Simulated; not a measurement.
## EuO (Fm-3m): phonons against volume

Aim: how the vibrations of EuO shift with volume, and the expansion that follows.

Calculated with an electronic-structure code; DFT PBEsol+U, scalar-relativistic, plane waves, PAW.

**Measured values to reproduce.**

“Epitaxy, stoichiometry, and magnetic properties of Gd-doped EuO films on YSZ (001)” (2009, arxiv:0903.1632) quotes from earlier work for EuO, rock salt (literature value, 300 K): lattice constant a (cubic lattice constant) 5.144 Å [Literature value at room temperature, quoted for substrate matching].

### 1. Starting point

Symmetry: Fm-3m, No. 225, cubic system. The conventional cell has a = 5.144 Å, b = 5.144 Å, c = 5.144 Å, α = 90.00°, β = 90.00°, γ = 90.00°. Nearest to Eu lie 6 O at 2.57 Å. Nearest to O lie 6 Eu at 2.57 Å. Farther neighbours and most contacts between anions are not listed.

### 2. Probe on a coarse mesh

Before spending time, one coarse run tells the gap and the pressure of the starting cell.

File input.yaml:

```yaml
crystal:
  lattice:
    - [0.0, 2.57195, 2.57195]
    - [2.57195, 0.0, 2.57195]
    - [2.57195, 2.57195, 0.0]
  atoms:
    - { symbol: Eu, position: [0.0, 0.0, 0.0], spin: -7.0 }
    - { symbol: O, position: [0.5, 0.5, 0.5] }
kpoints:
  mp_grid: { grid: [6, 6, 6] }
hamiltonian:
  xc: pbesol
  hubbard:
    sites: [{ species: Eu, l: f, u_eff: 6.0 }]
    projectors: ortho-atomic
scf:
  occupations: { method: gaussian, width: 0.1 }
  lower_state_search: "off"
output:
  forces: true
  stress: true
  eigenvalues: true
  populations: true
magnetization:
  spin_polarized: true
```

On the command line:

```sh
$ dft run input.yaml --threads 8 --pin off --max-ram 16384MiB --backend cpu --events-out ev --progress --plain --runs-dir out
```

Numbers of over 12 decimals in the logs are rounded to 6 here.

The log of the run:

```text
Engine: dft, aarch64-unknown-linux-gnu
Pseudopotentials: kind: paw
Pseudopotential: Eu, paw, valence charge 17, recommended cutoff 420 eV (normal), Eu.paw
Pseudopotential: O, paw, valence charge 6, recommended cutoff 420 eV (normal), O.paw
Functional definition: PBEsol
  exchange = pbesol_x
  correlation = pbesol_c
Crystal: 2 atoms, lattice volume = 34.027 Å³
Basis set: ecut = 420 eV, 645 PW (Γ), exchange–correlation on 50×50×50 points (8 copies of the dense FFT grid, shifted against one another)
Bands: 19, of which v1, the nominal top of the filled ones, is band 12 counted from 1 (11 counted from 0)
Symmetry: 48 space group operations
Space group: Fm-3m (ITA 225), of the structure as read, at distance tolerance 3.2e-5 Å
Magnetic group: BNS 225.116 (UNI 1618), of the structure as read, at distance tolerance 3.2e-5 Å
k-points: 16 of 216
Non-local potential: Eu, projectors of the file, l = 0: 3, l = 1: 2, l = 2: 2, l = 3: 3
Non-local potential: O, projectors of the file, l = 0: 2, l = 1: 2, l = 2: 1
PAW form: soft (Blöchl's): semilocal exchange-correlation on the pseudo side does not see the compensation charge
PAW frozen core: Eu, regenerated for the run's functional, and the local potential with it (the file was generated under x = pbe(κ = 0.804, μ = 0.219515), c = pbe(β = 0.066725))
PAW frozen core: O, regenerated for the run's functional, and the local potential with it (the file was generated under x = pbe(κ = 0.804, μ = 0.219515), c = pbe(β = 0.066725))
PAW one-centre angular grid: Eu, 590 points (default); XC on 64 Gauss nodes
PAW one-centre angular grid: O, 110 points (default); XC on 64 Gauss nodes
Initial density: superposition of atomic densities (chi_scale 0.1, normalization cell)
Starting moments: Σ|m| = 7 μB on 1 of 2 sites
Initial wavefunctions: pseudopotential atomic-orbital guess
Functional: x = pbesol(κ = 0.804, μ = 0.123457), c = pbesol(β = 0.046)
SCF iter   1: F=—  HF=-9226.945866 eV  |F-HF|=—  |Δ(HF+E_count)|=         —  Δρ=3.51e-1 (↑2.73e-1 ↓3.51e-1)  dr2=6.35e0  dr2_m=2.94e1  M=-7.000 μB ∫|m|=7.216 μB  β_m=1.00  ethr=3.10e-3  ⟨swp⟩=5.3  Hψ=2469  notcnv=0
preconditioner: auto → none  [insulator: Δε(μ)=1.664 eV  Ē_g=14.775 eV  σ=0.100 eV  W_gap=1.00  n_scr=14 (ndim 8)  ℏωp=29.2 eV  f_vac=0.000  D(μ)=0.00/eV (n_scr^D=0)  ε∞_Penn≈4.9]
SCF iter   2: F=—  HF=-9219.099459 eV  |F-HF|=—  |Δ(HF+E_count)|=    7.85e0  Δρ=4.99e-2 (↑3.13e-2 ↓4.99e-2)  dr2=3.73e-1  dr2_m=3.72e-1  M=-7.000 μB ∫|m|=7.226 μB  β_m=1.00  ethr=3.10e-3  ⟨swp⟩=3.2  Hψ=1774  notcnv=0  defer=31
SCF iter   3: F=—  HF=-9222.195135 eV  |F-HF|=—  |Δ(HF+E_count)|=    3.10e0  Δρ=1.74e-2 (↑1.11e-2 ↓1.74e-2)  dr2=1.41e-1  dr2_m=1.41e-2  M=-7.000 μB ∫|m|=7.206 μB  β_m=1.00  ethr=1.62e-3  ⟨swp⟩=3.2  Hψ=1268  notcnv=0  defer=33
SCF iter   4: F=—  HF=-9224.944914 eV  |F-HF|=—  |Δ(HF+E_count)|=    2.75e0  Δρ=8.14e-3 (↑6.10e-3 ↓8.14e-3)  dr2=9.85e-3  dr2_m=1.10e-2  M=-7.000 μB ∫|m|=7.210 μB  β_m=0.30  ethr=6.12e-4  ⟨swp⟩=2.9  Hψ=1417  notcnv=0  defer=38
Mixer restart at iter 4: flushing history
spin-set hold released at iteration 4 (site moments contracting): the magnetisation degrees of freedom join the quasi-Newton model from the next iteration; the mixer history was flushed
SCF iter   5: F=—  HF=-9226.690327 eV  |F-HF|=—  |Δ(HF+E_count)|=    1.75e0  Δρ=8.21e-3 (↑8.21e-3 ↓4.32e-3)  dr2=1.63e-2  dr2_m=7.60e-3  M=-7.000 μB ∫|m|=7.203 μB  β_m=0.65  ethr=4.28e-5  ⟨swp⟩=2.7  Hψ=1247  notcnv=0  defer=39
SCF iter   6: F=—  HF=-9228.093132 eV  |F-HF|=—  |Δ(HF+E_count)|=    1.40e0  Δρ=3.81e-2 (↑3.95e-3 ↓3.81e-2)  dr2=4.57e-1  dr2_m=9.93e-2  M=-6.999 μB ∫|m|=7.189 μB  β_m=0.46  ethr=4.28e-5  ⟨swp⟩=4.3  Hψ=2049  notcnv=0  defer=53
SCF iter   7: F=—  HF=-9227.948802 eV  |F-HF|=—  |Δ(HF+E_count)|=   1.44e-1  Δρ=4.35e-3 (↑2.66e-3 ↓4.35e-3)  dr2=2.52e-3  dr2_m=3.33e-3  M=-7.000 μB ∫|m|=7.201 μB  β_m=0.55  ethr=4.28e-5  ⟨swp⟩=3.9  Hψ=1724  notcnv=0  defer=49
SCF iter   8: F=—  HF=-9227.952625 eV  |F-HF|=—  |Δ(HF+E_count)|=   3.82e-3  Δρ=2.83e-3 (↑2.22e-3 ↓2.83e-3)  dr2=5.27e-3  dr2_m=7.43e-4  M=-7.000 μB ∫|m|=7.198 μB  β_m=0.46  ethr=1.09e-5  ⟨swp⟩=2.2  Hψ=1063  notcnv=0  defer=40
SCF iter   9: F=—  HF=-9227.951732 eV  |F-HF|=—  |Δ(HF+E_count)|=   8.94e-4  Δρ=7.43e-4 (↑7.18e-4 ↓7.43e-4)  dr2=3.44e-5  dr2_m=1.59e-4  M=-7.000 μB ∫|m|=7.201 μB  β_m=0.57  ethr=1.09e-5  ⟨swp⟩=2.3  Hψ=937  notcnv=0  defer=40
SCF iter  10: F=—  HF=-9227.951792 eV  |F-HF|=—  |Δ(HF+E_count)|=   6.02e-5  Δρ=8.85e-5 (↑8.85e-5 ↓5.64e-5)  dr2=1.30e-6  dr2_m=1.37e-6  M=-7.000 μB ∫|m|=7.202 μB  β_m=0.79  ethr=1.50e-7  ⟨swp⟩=2.4  Hψ=999  notcnv=0  defer=40
SCF iter  11: F=—  HF=-9227.951793 eV  |F-HF|=—  |Δ(HF+E_count)|=   1.09e-6  Δρ=3.06e-5 (↑1.95e-5 ↓3.06e-5)  dr2=5.00e-7  dr2_m=8.19e-8  M=-7.000 μB ∫|m|=7.203 μB  β_m=0.80  ethr=5.64e-9  ⟨swp⟩=2.1  Hψ=932  notcnv=0  defer=40
iter 12 met the thresholds in force, and the SCF goes on: an eigenvalue changes by 0.75 meV, over its tolerance of 0.50 meV (output.eigenvalues, Limitations)
SCF iter  12: F=-9227.951793 eV  HF=-9227.951793 eV  |F-HF|=5.56e-9  |Δ(HF+E_count)|=   6.31e-8  Δρ=1.20e-5 (↑7.92e-6 ↓1.20e-5)  dr2=2.37e-8  dr2_m=2.43e-8  M=-7.000 μB ∫|m|=7.203 μB  β_m=0.90  ethr=4.35e-10  ⟨swp⟩=7.6  Hψ=3300  notcnv=0
SCF iter  13: F=-9227.951793 eV  HF=-9227.951793 eV  |F-HF|=2.91e-11  |Δ(HF+E_count)|=   1.44e-8  Δρ=9.41e-7 (↑9.21e-7 ↓9.41e-7)  dr2=1.64e-10  dr2_m=2.07e-10  M=-7.000 μB ∫|m|=7.203 μB  ethr=1.03e-10  ⟨swp⟩=3.3  Hψ=2311  notcnv=0
SCF 1 converged in 13 iterations: F = -9227.951793 eV  dr2 = 1.64e-10
  greatest PAW one-centre occupation: 1.000 electrons in one spin orbital (limit 2), on the Eu atom at site 0 (counted from 0), in its partial waves of l = 0
SCF converged after 13 iterations
an eigenvalue changed by more than its tolerance at an iteration that met the thresholds in force, so the SCF went on 1 time: the last check found none over its tolerance
Magnetization: -7.0000 μB (8.0000 up, 15.0000 down)
Absolute magnetization: 7.2027 μB (∫|ρ↑−ρ↓|, with the PAW one-centre terms)
Spin contamination: 0.0142 ħ² per cell (⟨S²⟩ above its minimum at these occupations)
Per-site moments (μB) at R_I (Å): [(-6.755112, 1.060929), (0.087919, 1.060929)]
Free energy (F): -9227.951793 eV
Harris-Foulkes:  -9227.951793 eV  (|F-HF|=2.91e-11)
Internal energy: -9227.951070 eV  (E = F + TS)
E sigma→0 (E₀):  -9227.951432 eV
Entropy (-TS):   -0.000722 eV (-0.361 meV/atom)
Fermi energy:    12.666065 eV
--- Per-component energies (eV) ---
  E_band       = 51.483700
  E_kinetic    = 526.227400
  E_local      = -1968.693549  (includes V_loc(G=0)·N_el)
  E_nonlocal   = 530.402023
  E_hartree    = 772.040099
  E_xc         = -249.459087
  E_vxc        = -296.807882  (∫ρ·V_xc dr)
  E_hubbard    = 0.275098  (on-site DFT+U / exact-exchange correction)
  E_vhub       = -20.285169  (the Hubbard potential's part of the band-sum identity)
  E_paw        = -6442.572656  (= ΣΔE_a)
  E_vpaw       = -263.441136  (= ΣTr[D̂ρ^β])
  E_aug_tail   = 0.002400  (compensation charges beyond the density's cutoff)
  E_ewald      = -2396.794917
  E_core_change = 0.622119  (= ΣΔE_core)
  E_smearing   = -0.000722  (= −TS)
  E_closure    = 0.000000  (closes the sum)
  Σ components = -9227.951793   (vs F -9227.951793, Δ=0.00e0)
--- Forces (eV/Å), atoms counted from 1 ---
  atom   1  Eu    -0.00000000     0.00000000    -0.00000000
  atom   2  O      0.00000000    -0.00000000    -0.00000000
  max |Σ_I F_I| component: 2.99e-29 eV/Å
--- Stress (GPa, compression-positive) ---
       -3.010478      -0.000000       0.000000
       -0.000000      -3.010478       0.000000
        0.000000       0.000000      -3.010478
  P = ⅓ Tr σ = -3.0105 GPa (-30.105 kbar)
--- Band table (eV; the first three rows and the last of 32) ---
  k-point 0 ↑: bands = [... 8 lower, 14.4099, 16.6801, 16.6801, 16.6801, 19.0568, 19.0568, 20.7280, 22.5167, ... 3 higher]
  k-point 1 ↑: bands = [... 8 lower, 15.6271, 16.4210, 17.2308, 17.2308, 19.7868, 19.7868, 21.5188, 22.4541, ... 3 higher]
  k-point 2 ↑: bands = [... 8 lower, 16.5407, 18.0025, 18.5938, 18.5938, 21.2907, 21.2907, 22.1972, 22.3645, ... 3 higher]
  k-point 15 ↓: bands = [... 8 lower, 11.6376, 11.7111, 11.7432, 11.8053, 11.8412, 11.8494, 12.0604, 14.4657, ... 3 higher]
Occupation matrices written to <dir>
--- Löwdin populations: 2 sites ---
  site symbol       q [e]    m [muB]
     0     Eu     16.3517    -7.0971
     1      O      6.5940     0.1082
  spilling = 0.002362 (of n_electrons = 23.000000)
```

The job ended after 1.3 s (8 threads of Arm Neoverse V1, shared host; peak memory 0.33 GiB).

The column dr2 measures how far the density is from self-consistency, as an energy; F and HF (Harris–Foulkes) agree once it is small.

A gap read on the k-mesh alone can miss the band edges.

Numbers from this step:

- magnetization: -7.000 μB
- absolute magnetization: 7.203 μB
- site moments: -6.755, 0.08792 μB
- pressure: -3.010 GPa
- volume per atom: 17.01 Å³/atom
- gap on the k-mesh: 0.07131 eV
- gap by spin: 3.310, 0.07131 eV

Site moment by atom:

```csv
atom,site moment (μB)
Eu1,-6.76
O2,0.09
```

The start is under -3.0 GPa at this level and looks like an insulator or semiconductor on this mesh.

### 3. Finding the static equilibrium

The vibrations must be taken about the equilibrium of this functional, not about the starting cell, so the structure is relaxed.

input.yaml, the sections that differ from step 2:

```yaml
crystal:
  lattice:
    - [0.0, 2.57195, 2.57195]
    - [2.57195, 0.0, 2.57195]
    - [2.57195, 2.57195, 0.0]
  atoms:
    - { symbol: Eu, position: [0.0, 0.0, 0.0], spin: -7.43 }
    - { symbol: O, position: [0.5, 0.5, 0.5] }
kpoints:
  mp_grid: { grid: [12, 12, 12] }
scf:
  occupations: { method: gaussian, width: 0.01 }
  lower_state_search: "off"
relax:
  adjacent_minimum: "off"
  f_tol: 0.005
  max_steps: 80
  cell: { stress_tol: 0.05 }
# hamiltonian, output, magnetization: as in step 2
```

The log of the run:

```text
[...]
Crystal: 2 atoms, lattice volume = 34.027 Å³
Basis set: ecut = 420 eV, 645 PW (Γ), exchange–correlation on 50×50×50 points (8 copies of the dense FFT grid, shifted against one another)
Bands: 20, of which v1, the nominal top of the filled ones, is band 12 counted from 1 (11 counted from 0)
Symmetry: 48 space group operations
[...]
k-points: 72 of 1728
[...]
Starting moments: Σ|m| = 7.43 μB on 1 of 2 sites
[...]
SCF iter   1: F=—  HF=-9226.973999 eV  |F-HF|=—  |Δ(HF+E_count)|=         —  Δρ=3.39e-1 (↑2.61e-1 ↓3.39e-1)  dr2=6.39e0  dr2_m=2.71e1  M=-7.000 μB ∫|m|=7.231 μB  β_m=1.00  ethr=3.10e-3  ⟨swp⟩=5.9  Hψ=11823  notcnv=0
[...]
SCF iter  13: F=-9227.953394 eV  HF=-9227.953394 eV  |F-HF|=1.82e-11  |Δ(HF+E_count)|=   1.45e-8  Δρ=8.90e-7 (↑7.92e-7 ↓8.90e-7)  dr2=8.38e-11  dr2_m=1.76e-10  M=-7.000 μB ∫|m|=7.203 μB  ethr=2.45e-11  ⟨swp⟩=2.4  Hψ=9170  notcnv=0
SCF 1 converged in 13 iterations: F = -9227.953394 eV  dr2 = 8.38e-11
[...]
relax step   1: F+E_penalty+E_count = -9227.95339354 eV  Δ(F+E_penalty+E_count) = +0.000e0 eV  max|allowed force component| = 1.854e-29 eV/Å  Δτ_max = 0.0000 Å  P = -2.994 GPa  Ω = 34.027 Å³  (13 SCF iters, dr2 threshold 1.00e-7 eV, accepted)
Crystal: 2 atoms, lattice volume = 31.917 Å³
Basis set: ecut = 420 eV, 609 PW (Γ), exchange–correlation on 50×50×50 points (8 copies of the dense FFT grid, shifted against one another)
[...]
Starting moments: Σ|m| = 7.43 μB on 1 of 2 sites; this step starts from the density that it was given
[...]
iter 1 solved again at ethr=4.66e-5 eV; its pass at ethr=3.10e-3 eV (dr2=1.07e-2 eV) is discarded
[...]
SCF iter   7: F=-9227.960733 eV  HF=-9227.960733 eV  |F-HF|=1.70e-8  |Δ(HF+E_count)|=   5.12e-8  Δρ=1.24e-5 (↑1.24e-5 ↓1.17e-5)  dr2=4.02e-9  dr2_m=4.02e-8  M=-7.000 μB ∫|m|=7.213 μB  ethr=8.70e-10  ⟨swp⟩=6.9  Hψ=12572  notcnv=0
SCF 2 converged in 7 iterations: F = -9227.960733 eV  dr2 = 4.02e-9
[...]
relax step   2: F+E_penalty+E_count = -9227.96073333 eV  Δ(F+E_penalty+E_count) = -7.340e-3 eV  max|allowed force component| = 3.405e-29 eV/Å  Δτ_max = 0.0000 Å  P = +3.322 GPa  Ω = 31.917 Å³  energy of the carried Pulay correction = +7.163e-3 eV  (7 SCF iters, dr2 threshold 2.00e-7 eV, accepted)
Crystal: 2 atoms, lattice volume = 32.993 Å³
[...]
SCF iter   7: F=-9227.967303 eV  HF=-9227.967303 eV  |F-HF|=6.50e-9  |Δ(HF+E_count)|=   3.54e-8  Δρ=8.07e-6 (↑6.27e-6 ↓8.07e-6)  dr2=2.34e-9  dr2_m=1.50e-8  M=-7.000 μB ∫|m|=7.208 μB  ethr=4.46e-10  ⟨swp⟩=4.5  Hψ=9790  notcnv=0
SCF 3 converged in 7 iterations: F = -9227.967303 eV  dr2 = 2.34e-9
relax step   3: F+E_penalty+E_count = -9227.96730345 eV  Δ(F+E_penalty+E_count) = -6.570e-3 eV  max|allowed force component| = 1.045e-29 eV/Å  Δτ_max = 0.0000 Å  P = -0.169 GPa  Ω = 32.993 Å³  energy of the carried Pulay correction = +3.453e-3 eV  (7 SCF iters, dr2 threshold 2.00e-7 eV, accepted)
[...]
relax step   4: F+E_penalty+E_count = -9227.96751519 eV  Δ(F+E_penalty+E_count) = -2.117e-4 eV  max|allowed force component| = 1.233e-29 eV/Å  Δτ_max = 0.0000 Å  P = -0.008 GPa  Ω = 32.939 Å³  energy of the carried Pulay correction = +3.635e-3 eV  (5 SCF iters, dr2 threshold 7.10e-8 eV, accepted)
[...]
relax step   5: F+E_penalty+E_count = -9227.96433210 eV  Δ(F+E_penalty+E_count) = +3.183e-3 eV  max|allowed force component| = 8.661e-30 eV/Å  Δτ_max = 0.0000 Å  P = -0.129 GPa  Ω = 32.939 Å³  stress off target by 1.29e-1 GPa  SCF on the basis re-selected at this cell (its energy is not comparable with the rows above)  (7 SCF iters)
[...]
relax step   6: F+E_penalty+E_count = -9227.96449371 eV  Δ(F+E_penalty+E_count) = -1.616e-4 eV  max|allowed force component| = 6.015e-30 eV/Å  Δτ_max = 0.0000 Å  P = -0.001 GPa  Ω = 32.896 Å³  energy of the carried Pulay correction = +1.443e-4 eV  (5 SCF iters, dr2 threshold 4.14e-8 eV, accepted)
[...]
SCF iter   5: F=-9227.964314 eV  HF=-9227.964314 eV  |F-HF|=2.00e-11  |Δ(HF+E_count)|=  2.26e-10  Δρ=3.33e-7 (↑2.74e-7 ↓3.33e-7)  dr2=1.21e-11  dr2_m=1.78e-11  M=-7.000 μB ∫|m|=7.209 μB  ethr=1.00e-12  ⟨swp⟩=5.4  Hψ=14142  notcnv=0
SCF 7 converged in 5 iterations: F = -9227.964314 eV  dr2 = 1.21e-11
relax step   7: F+E_penalty+E_count = -9227.96431374 eV  Δ(F+E_penalty+E_count) = +1.800e-4 eV  max|allowed force component| = 1.308e-29 eV/Å  Δτ_max = 0.0000 Å  P = -0.003 GPa  Ω = 32.896 Å³  stress off target by 2.77e-3 GPa  SCF on the basis re-selected at this cell (its energy is not comparable with the rows above)  (5 SCF iters)
[...]
SCF converged after 5 iterations
Magnetization: -7.0000 μB (8.0000 up, 15.0000 down)
Absolute magnetization: 7.2087 μB (∫|ρ↑−ρ↓|, with the PAW one-centre terms)
[...]
Per-site moments (μB) at R_I (Å): [(-6.736831, 1.049051), (0.090198, 1.049051)]
Free energy (F): -9227.964314 eV
[...]
Internal energy: -9227.964314 eV  (E = F + TS)
E sigma→0 (E₀):  -9227.964314 eV
Fermi energy:    13.196326 eV
[...]
--- Stress (GPa, compression-positive) ---
       -0.002774      -0.000000      -0.000000
       -0.000000      -0.002774      -0.000000
       -0.000000      -0.000000      -0.002774
  P = ⅓ Tr σ = -0.0028 GPa (-0.028 kbar)
--- Band table (eV; the first three rows and the last of 144) ---
  k-point 0 ↑: bands = [... 8 lower, 15.1339, 17.2196, 17.2196, 17.2196, 19.6755, 19.6755, 21.2529, 23.0825, ... 4 higher]
  k-point 1 ↑: bands = [... 8 lower, 15.4879, 17.1071, 17.3662, 17.3662, 19.8814, 19.8814, 21.5237, 23.0658, ... 4 higher]
  k-point 2 ↑: bands = [... 8 lower, 16.3693, 16.9621, 17.7899, 17.7899, 20.4417, 20.4417, 22.0649, 23.0187, ... 4 higher]
  k-point 71 ↓: bands = [... 8 lower, 12.2126, 12.2126, 12.3269, 12.3269, 12.4059, 12.4315, 12.5149, 16.4315, ... 4 higher]
Occupation matrices written to <dir>
--- Relaxed structure (5 steps of the walk, 5 accepted, 2 SCFs on fresh bases) ---
  F+E_penalty+E_count = -9227.96431374 eV   max|allowed force component| = 1.308e-29 eV/Å   (the final SCF, on the basis selected at the relaxed cell)
  cell:  # Å, volume = 32.8964 Å³
    - [0, 2.543154, 2.543154]
    - [2.543154, 0, 2.543154]
    - [2.543154, 2.543154, 0]
  atoms:
    - { symbol: Eu, position: [0, 0, 0] }
    - { symbol: O, position: [0.5, 0.5, 0.5] }
--- Löwdin populations: 2 sites ---
  site symbol       q [e]    m [muB]
     0     Eu     16.3743    -7.1007
     1      O      6.5735     0.1119
  spilling = 0.002268 (of n_electrons = 23.000000)
```

Elapsed: 7.5 s, on 8 threads; peak memory 0.46 GiB; 49 s of CPU time.

Step by step:

```csv
step,energy less that of the first step (eV),largest force component (eV/Å),pressure (GPa),volume (Å³)
1,0.0000,0.0000,-2.99,34.03
2,-0.0073,0.0000,3.32,31.92
3,-0.0139,0.0000,-0.17,32.99
4,-0.0141,0.0000,-0.01,32.94
5*,-0.0109,0.0000,-0.13,32.94
6,-0.0111,0.0000,0.00,32.90
7*,-0.0109,0.0000,0.00,32.90
```

Relaxation steps marked * repeat the geometry before them on a plane-wave basis chosen anew for their cell, so energy and pressure can jump there.

The run keeps the 48 symmetry operations that it works with, so distortions that break them were not tested.

```csv
"conventional cell, symmetrised",before,after,change
a (Å),5.144,5.086,-1.1 %
b (Å),5.144,5.086,-1.1 %
c (Å),5.144,5.086,-1.1 %
volume (Å³/atom),17.01,16.45,-3.3 %
```

Final coordinates:

```xyz
2
Lattice="0.0000 2.5432 2.5432 2.5432 0.0000 2.5432 2.5432 2.5432 0.0000" Properties=species:S:1:pos:R:3 pbc="T T T"
Eu    0.0000    0.0000    0.0000
O     2.5432    2.5432    2.5432
```

Numbers from this step:

```
absolute magnetization : 7.209 μB
site moments           : -6.737, 0.09020 μB
pressure               : -0.002774 GPa
volume per atom        : 16.45 Å³/atom
gap on the k-mesh      : 0 eV
```

Site moment by atom:

```csv
atom,site moment (μB)
Eu1,-6.74
O2,0.09
```

The relaxation ends with a pressure of 0.00 GPa.

### 4. A second relaxation

The relaxation is run once more from where the first one ended, as the script does after a large change of volume or of the gap, with mesh and occupations reviewed.

input.yaml, the sections that differ from step 3:

```yaml
crystal:
  lattice:
    - [0.0, 2.5431540753, 2.5431540753]
    - [2.5431540753, 0.0, 2.5431540753]
    - [2.5431540753, 2.5431540753, 0.0]
  atoms:
    - { symbol: Eu, position: [0.0, 0.0, 0.0], spin: -7.41 }
    - { symbol: O, position: [0.5, 0.5, 0.5] }
kpoints:
  mp_grid: { grid: [14, 14, 14] }
scf:
  occupations: { method: gaussian, width: 0.1 }
  lower_state_search: "off"
# hamiltonian, output, magnetization, relax: as in step 3
```

The log of the run:

```text
[...]
Crystal: 2 atoms, lattice volume = 32.896 Å³
Basis set: ecut = 420 eV, 645 PW (Γ), exchange–correlation on 50×50×50 points (8 copies of the dense FFT grid, shifted against one another)
Bands: 20, of which v1, the nominal top of the filled ones, is band 12 counted from 1 (11 counted from 0)
Symmetry: 48 space group operations
[...]
cell:  # Å, volume = 32.8964 Å³
    - [0.0, 2.5431540753, 2.5431540753]
    - [2.5431540753, 0.0, 2.5431540753]
    - [2.5431540753, 2.5431540753, 0.0]
  atoms:
    - { symbol: Eu, position: [0.0, 0.0, 0.0] }
    - { symbol: O, position: [0.5, 0.5, 0.5] }
--- Löwdin populations: 2 sites ---
  site symbol       q [e]    m [muB]
     0     Eu     16.3744    -7.1008
     1      O      6.5734     0.1120
  spilling = 0.002268 (of n_electrons = 23.000000)
[key lines of the parts left out:]
SCF converged after 4 iterations
Magnetization: -7.0000 μB (8.0000 up, 15.0000 down)
Free energy (F): -9227.964514 eV
Fermi energy:    13.253239 eV
P = ⅓ Tr σ = -0.0102 GPa (-0.102 kbar)
```

Run time: 3.6 s. Hardware: 8 threads; peak memory 0.49 GiB; 23 s of CPU time.

Little changed from the start: no atom moved by 0.005 Å and no cell edge by 0.1 %.

This step gave:

```yaml
site_moments: -6.737, 0.09029 μB
pressure: -0.01017 GPa
```

(Part 1 of 5 ends here.)

[Logs are printed without paths, hosts, clocks, repeated set-up lines and the standing remarks that a program may print on its own settings, such as how far it seeks lower states.]

[Hosts, paths, dates, database ids (printed as entryN), source tags and the programs' standing remarks are cut or masked in the printed files.]

[A step with changed settings may run another functional than the one named; its input shows which.]

[Of the runs on displaced cells, only some may be shown.]
